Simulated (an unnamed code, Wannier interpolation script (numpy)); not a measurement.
# Strain and the Hall conductivities of TiAu, part 2 of 2

Aim: follow the Hall conductivities of TiAu as the cell is strained.

unnamed code; PBEsol, plane waves, spinors with spin–orbit coupling; Wannier interpolation.

So far. Step 4 (Sums over the zone): On the meshes from coarse to fine the spin Hall component z:xy at 300 K reads 515, 576 and 538 (hbar/e) S/cm. The last step changes it by about 7 %. Step 5 (The state with spin–orbit coupling, the unnamed code): The run ends ferromagnetic, in the typed pattern.

**6. Wannier functions**

Level of this step: PBEsol plane-wave DFT on spinors with spin-orbit coupling, norm-conserving fully relativistic potentials; Wannier functions (unnamed code).

The Wannier step is made anew for this run.

Trial orbitals: Ti 4s, Ti 4p, Ti 3d, Au 6s, Au 6p and Au 5d (36 spinor functions). The windows are counted from the Fermi energy of the run before: outer to 37.3 eV above it, frozen to 3.0 eV.

File input.yaml:

```yaml
crystal:
  lattice:
    - [3.19080952, 0.0, 0.0]
    - [0.0, 3.19080952, 0.0]
    - [0.0, 0.0, 3.38416]
  atoms:
    - { symbol: Ti, position: [0.5, 0.5, 0.5], spin: 1.0, spin_axis: [0.0, 0.0, 1.0] }
    - { symbol: Au, position: [0.0, 0.0, 0.0] }
kpoints:
  mp_grid: { grid: [7, 7, 6] }
scf:
  occupations: { method: fermi_dirac, width: 0.05 }
  n_extra_bands: 23
  max_iter: 120
hamiltonian:
  xc: pbesol
  pseudopotentials: { kind: nc_fr }
magnetization:
  noncollinear: true
  spin_orbit: true
basis:
  ecutwfc: 910.0
checkpoint:
  read: ck
  post_process_only: true
output:
  wannier:
    kmesh: [4, 4, 4]
    projections:
      - { species: Ti, l: s, shell: 4 }
      - { species: Ti, l: p, shell: 4 }
      - { species: Ti, l: d, shell: 3 }
      - { species: Au, l: s, shell: 6 }
      - { species: Au, l: p, shell: 6 }
      - { species: Au, l: d, shell: 5 }
    seedname: w
    disentanglement: { window: [8.29, 54.52], frozen_window: [8.29, 20.22] }
```

Command:

```console
> dft run input.yaml --threads 2 --pin off --max-ram 5120MiB --backend cpu --events-out ev --progress --plain --runs-dir out
```

Numbers of over 12 decimals in the logs are rounded to 6 here.

The log of the run:

```text
[...]
Ti: the file doesn't list 4p, so it is added from the neutral free atom
Au: the file doesn't list 6p, so it is added from the neutral free atom
[...]
Crystal: 2 atoms, lattice volume = 34.455 Å³
Basis set: ecut = 910 eV, 2161 PW (Γ)
Bands: 54, of which v1, the nominal top of the filled ones, is band 31 counted from 1 (30 counted from 0)
Symmetry: 8 space group operations + 8 with time reversal
[...]
--- Band table (eV; the first three rows and the last of 40) ---
  k-point 0: bands = [... 27 lower, 13.5432, 17.0082, 17.3649, 17.9101, 18.0811, 18.9576, 19.0417, 19.0602, ... 19 higher]
  k-point 1: bands = [... 27 lower, 13.5473, 16.7680, 17.2676, 17.6778, 17.9029, 18.4418, 18.5597, 18.9207, ... 19 higher]
  k-point 2: bands = [... 27 lower, 13.5997, 16.1356, 16.2565, 16.4524, 17.1932, 17.6920, 17.8262, 18.1634, ... 19 higher]
  k-point 39: bands = [... 27 lower, 14.9044, 15.3593, 15.4766, 15.7684, 16.0222, 18.8893, 18.9915, 19.7476, ... 19 higher]
[key lines of the parts left out:]
Magnetization: |M| = 0.9615 μB,  M = (+0.0000, +0.0000, +0.9615) μB
Free energy (F): -5632.235609 eV
Fermi energy:    17.221349 eV
```

Wall time 1.8 min (2 threads of Arm Neoverse V2, shared host); peak memory 0.95 GiB.

The run warns that some states missed the solver's threshold; the test on the path below shows whether that reached the model.

The run wrote the overlaps, projections and energies for the next step.

**7. Interpolation on dense meshes**

The script again builds its own model from the overlaps and sums it.

File berry.in:

```
seed = w
model = projections
fermi_energy = 17.22135
temperature = 300
threads = 2
electrons = 15
moments = 0.000 0.000 0.635  0.000 0.000 0.083
meshes = 16 16 16  36 36 36  56 56 56
reduce_mesh = true
outer_window = 8.29 53.95
frozen_window = 8.29 20.22
subspace_iterations = 15
spread_steps = 150
start = atomic
l_leaves_out = 2 5  # p shells of the metals
broadening = 0.2
plane = -0.5 -0.5 -0.0  1 0 0  0 1 0
plane_points = 61
node_window = 0.2
node_mesh = 14
tight_binding_limit = true
bands_file = bands.tsv
path = 0 0 0  0 0.5 0  0.5 0.5 0  0 0 0  0 0 0.5  0 0.5 0.5
check_window = 1.5
```

Command:

```console
> python berry.py berry.in
```

The log of the run:

```text
Wannier interpolation of Berry-phase quantities

 bands 88, functions 36, k-points 64 (4 4 4), neighbours 6
 states in the outer window: 64 to 71; frozen: 20 to 24
 subspace: Omega_I = 28.2017 A^2 after 15 iterations; least singular value of the projections 6.31e-02; spread descent 46 steps; share on the trial orbitals 0.9860
 total spread 45.6555 A^2
   n      centre (A)                     spread (A^2)
   1    1.5955    1.5955    1.6921     1.5968
   2    1.5953    1.5954    1.6921     1.5858
   3    1.5954    1.5954    1.6922     2.0119
   4    1.5954    1.5954    1.6920     2.0435
   5    1.5953    1.5954    1.6921     1.9909
   6    1.5955    1.5954    1.6921     2.0377
[...]
sums are averaged over 16 operations of the point group (8 with time reversal)
 Fermi level of the model for 15 electrons at 300 K: 17.2125 eV (-9 meV from the typed one)

 bands on the path within 1.5 eV of the Fermi level: miss against the run's own, r.m.s. 13.3 meV, largest 66 meV (998 levels)
 model ready after 9 s

 anomalous Hall conductivity at the Fermi level (S/cm)
   mesh            T = 0: yz          zx          xy    |  T: yz          zx          xy       seconds   points summed
   16   16   16          0.0         0.0      -586.5  |         0.0         0.0      -464.0       5.1      4096
   36   36   36          0.0         0.0      -640.7  |         0.0         0.0      -532.6       5.9      4800
   56   56   56          0.0         0.0      -799.8  |         0.0         0.0      -529.0      21.9     18432
 mesh 16 16 16: spin Hall z:xy x:yz y:zx     351.9     703.0     388.8; orbital    3232.2    2580.4    2356.3; Nernst   0.000   0.000   0.329
 mesh 36 36 36: spin Hall z:xy x:yz y:zx     354.3     620.0     387.3; orbital    3214.7    2808.9    2335.3; Nernst   0.000   0.000   0.329
 mesh 56 56 56: spin Hall z:xy x:yz y:zx     369.6     650.8     370.8; orbital    3238.5    2743.0    2350.4; Nernst   0.000   0.000   0.480
 without the off-diagonal position elements, mesh 36 36 36, at T:         0.0         0.0      -535.8
 largest part removed by the averaging on the shifted mesh 16 16 16 (noise of model and mesh): ahc 24, shc 76, ohc 250

 at the Fermi level, T = 300 K: states below 15.000, density of states 3.083 /eV a cell
 anomalous Nernst conductivity yz zx xy (A/(m K)):     0.000     0.000     0.480
 plasma energies xx yy zz (eV):    4.189    4.189    4.470
 spin moment of the model (muB):    0.000    0.000    0.957
 orbital moment about the atoms (muB):   0.0000   0.0000   0.0318
 spin Hall conductivity ((hbar/e) S/cm); rows current, columns field
   x         0.0        0.0        0.0
             0.0        0.0      650.8
             0.0     -370.8        0.0
   y         0.0        0.0     -650.8
             0.0        0.0        0.0
           370.8        0.0        0.0
   z         0.0      369.6        0.0
          -369.6        0.0        0.0
             0.0        0.0        0.0
 orbital (atom-centred) Hall conductivity ((hbar/e) S/cm); rows current, columns field
   x         0.0        0.0        0.0
             0.0        0.0     2743.0
             0.0    -2350.4        0.0
   y         0.0        0.0    -2743.0
             0.0        0.0        0.0
          2350.4        0.0        0.0
   z         0.0     3238.5        0.0
         -3238.5        0.0        0.0
             0.0        0.0        0.0
[...]
curvature map on 61 x 61 points: largest |Omega| x y z (A^2)        0.0        0.0       52.8

 touching points of neighbouring bands within 0.2 eV: 40 found (6 s; the search isn't exhaustive)
    k (fractional)              lower band  E-EF (eV)  Chern number
   0.0000  -0.4311  -0.0576       16      -0.138 line or unresolved
  -0.4311   0.0000  -0.0576       16      -0.138 line or unresolved
   0.0000   0.4311  -0.0576       16      -0.138 line or unresolved
   0.4311   0.0000  -0.0576       16      -0.138 line or unresolved
   0.3727   0.3712   0.0000       14      -0.042 line or unresolved
  -0.4311   0.0000   0.0576       16      -0.138 line or unresolved
   0.0000  -0.4311   0.0576       16      -0.138 line or unresolved
  -0.0580  -0.3518   0.5000       15       0.069 line or unresolved
  -0.3519  -0.0579   0.5000       15       0.069 line or unresolved
  -0.5000  -0.1641   0.1876       15      -0.173 line or unresolved
  -0.1641   0.5000   0.1876       15      -0.173 line or unresolved
  -0.2497   0.2497  -0.1731       13      -0.046 line or unresolved
   0.2497  -0.2497  -0.1731       13      -0.046 line or unresolved
  -0.3699   0.3728   0.0000       14      -0.042 line or unresolved
   0.3728  -0.3699   0.0000       14      -0.042 line or unresolved
   0.2497   0.2497   0.1731       13      -0.046 line or unresolved
   0.1641  -0.5000  -0.1876       15      -0.173 line or unresolved
   0.5000   0.1641  -0.1876       15      -0.173 line or unresolved
  -0.2541  -0.1555  -0.5000       15       0.004 line or unresolved
  -0.1555  -0.2540   0.5000       15       0.004 line or unresolved
  -0.2160  -0.1907   0.5000       15      -0.016 line or unresolved
   0.2198  -0.3436   0.0000       14      -0.157 line or unresolved
  -0.3432   0.2212   0.0000       14      -0.152 line or unresolved
   0.0001  -0.3465  -0.3341       15      -0.108 line or unresolved
  -0.3465  -0.0001  -0.3341       15      -0.108 line or unresolved
  -0.3203  -0.3478   0.0000       14      -0.012 line or unresolved
   0.2497  -0.2497   0.1731       13      -0.046 line or unresolved
  -0.2497   0.2497   0.1731       13      -0.046 line or unresolved
   0.0296   0.3682   0.5000       15       0.071 line or unresolved
   0.3682   0.0296   0.5000       15       0.071 line or unresolved
   0.0703  -0.5000  -0.2969       15      -0.108 line or unresolved
  -0.5000   0.0703  -0.2969       15      -0.108 line or unresolved
  -0.5000   0.0000  -0.3397       15      -0.042 line or unresolved
   0.0000   0.5000  -0.3397       15      -0.042 line or unresolved
   0.5000  -0.0703   0.2969       15      -0.108 line or unresolved
  -0.0703  -0.5000   0.2969       15      -0.108 line or unresolved
  -0.5000   0.0703   0.2969       15      -0.108 line or unresolved
   0.0703   0.5000   0.2969       15      -0.108 line or unresolved
   0.2857   0.2839   0.0000       15       0.180 line or unresolved
  -0.2497  -0.2497   0.1731       13      -0.046 line or unresolved

 done after 55 s
```

The job ended after 56 s (2 threads; peak memory 0.32 GiB; 94 s of CPU time).

The model follows the run's bands within 1.5 eV of the Fermi energy to 13 meV r.m.s. and 66 meV at worst, inside the 50 and 400 meV that were set as limits.

On the meshes from coarse to fine the Hall conductivity along the spin axis at 300 K reads -464, -533 and -529 S/cm. The last step changes it by under 1 %.

On the meshes from coarse to fine the spin Hall component z:xy at 300 K reads 352, 354 and 370 (hbar/e) S/cm. The last step changes it by about 4 %.

**8. The other members**

The remaining members follow the same steps, on meshes that follow the cell. Their meshes and the values on the three meshes of the zone sum are listed; a run whose values don't stand shows the reason.

```
                 run  SCF mesh  Wannier mesh  finest sum  net moment (μB)  Hall value where the run is magnetic, else spin Hall, on the three meshes
volume strain -0.030     7×7×7         4×4×4    56×56×56             1.04                                                           -639, -858, -681
 axial strain +0.080     7×7×6         5×5×4    50×50×40             0.92                                                           -304, -547, -554
 axial strain -0.020     6×6×7         4×4×4    56×56×56             0.81                                                           -543, -618, -560
```

**9. Side by side**

```
                 run  Hall conductivity along the spin axis (S/cm)  spin Hall conductivity ((hbar/e) S/cm)  miss along the path near the Fermi energy, r.m.s. (eV)  core-minutes
          unstrained                                          -622                                     538                                                  0.0126           7.8
 axial strain +0.040                                          -529                                     370                                                  0.0133           7.5
volume strain -0.030                                          -681                                     590                                                  0.0135           9.3
 axial strain +0.080                                          -554                                     385                                                  0.0158            11
 axial strain -0.020                                          -560                                     622                                                 0.00897           7.6
```

The runs together. Table of anomalous Hall conductivity by shift of the Fermi energy, zero at the neutral filling:

```
shift of the Fermi energy (eV)  unstrained (S/cm)  axial strain +0.040 (S/cm)  volume strain -0.030 (S/cm)  axial strain +0.080 (S/cm)  axial strain -0.020 (S/cm)
                         -1.50                316                         655                          234                         590                         159
                         -1.35                167                         243                          116                         512                          88
                         -1.20               83.3                        70.4                         55.2                         196                        68.8
                         -1.05               36.2                        -5.7                         21.4                         4.7                        62.7
                         -0.90               25.3                       -23.6                           12                         -61                        59.2
                         -0.75               95.5                        27.2                         81.3                         3.3                        44.2
                         -0.60                221                         151                          213                         137                        25.8
                         -0.45                335                         260                          334                         219                        99.3
                         -0.30                464                         437                          526                         477                         190
                         -0.15              -91.4                         323                           28                        -117                         211
                          0.00               -622                        -529                         -681                        -554                        -560
                          0.15                9.7                        -406                        -96.5                        -484                        26.7
                          0.30                455                       -77.6                          308                        -397                         497
                          0.45                553                       -24.5                          596                        69.7                         602
                          0.60                253                        -153                          363                         128                         282
                          0.75               85.7                         267                           77                         437                       -11.4
                          0.90                1.8                         186                          8.3                        -2.9                       -29.3
                          1.05                263                         348                          326                         262                        83.8
                          1.20                319                         360                          357                         145                         176
                          1.35                130                         132                          499                        34.3                         168
                          1.50                354                       -12.3                          270                        63.8                         3.6
```

**10. Results**

| Quantity | Value |
| --- | --- |
| Hall conductivity along the spin axis, unstrained | -622 S/cm, in doubt |
| Hall conductivity along the spin axis, axial strain +0.040 | -529 S/cm |
| Hall conductivity along the spin axis, volume strain -0.030 | -681 S/cm, in doubt |
| Hall conductivity along the spin axis, axial strain +0.080 | -554 S/cm |
| Hall conductivity along the spin axis, axial strain -0.020 | -560 S/cm, in doubt |

**Reading.** The Hall conductivity along the spin axis spans -681 to -529, but some of these values are in doubt, so no trend is shown. Atoms moved with the cell and were not relaxed. In doubt for unstrained: the Hall value (not converged in the mesh). In doubt for volume strain -0.030: the Hall value (not converged in the mesh). In doubt for axial strain -0.020: the Hall value (not converged in the mesh). The net moments of the self-consistent runs, an atom, are 0.55 μB (unstrained), 0.48 μB (axial strain +0.040), 0.52 μB (volume strain -0.030), 0.46 μB (axial strain +0.080) and 0.40 μB (axial strain -0.020). The last mesh step of the sums reaches 186 S/cm, and differences under that aren't resolved. The key l_leaves_out is set in some of the runs alone, so the orbital Hall values in their logs rest on different operators. Some of the Wannier steps also ran the program's own minimisation, which adds to their cost and isn't used in the sums. Axial strain changes the main axis by the stated share at fixed volume. Only the intrinsic part is computed; wherever there are carriers, scattering adds side-jump and skew parts of either sign. The typed magnetic state was kept; it was not shown to be the lowest, and a real sample may order otherwise.

[Logs and program files are shortened in this print: banners, set-up blocks, solver, clock and traceback lines can be left out without a mark of their own.]

[Logs are printed without paths, hosts, clocks, repeated set-up lines and the standing remarks that a program may print on its own settings, such as how far it seeks lower states.]

[Hosts, paths, dates, database ids (printed as entryN), source tags and the programs' standing remarks are cut or masked in the printed files.]

[Where a cell is said to come from a database of computed structures, the database is the Materials Project.]

[Lattice constants of own cells that a recipe calls measured were typed without a cited source.]
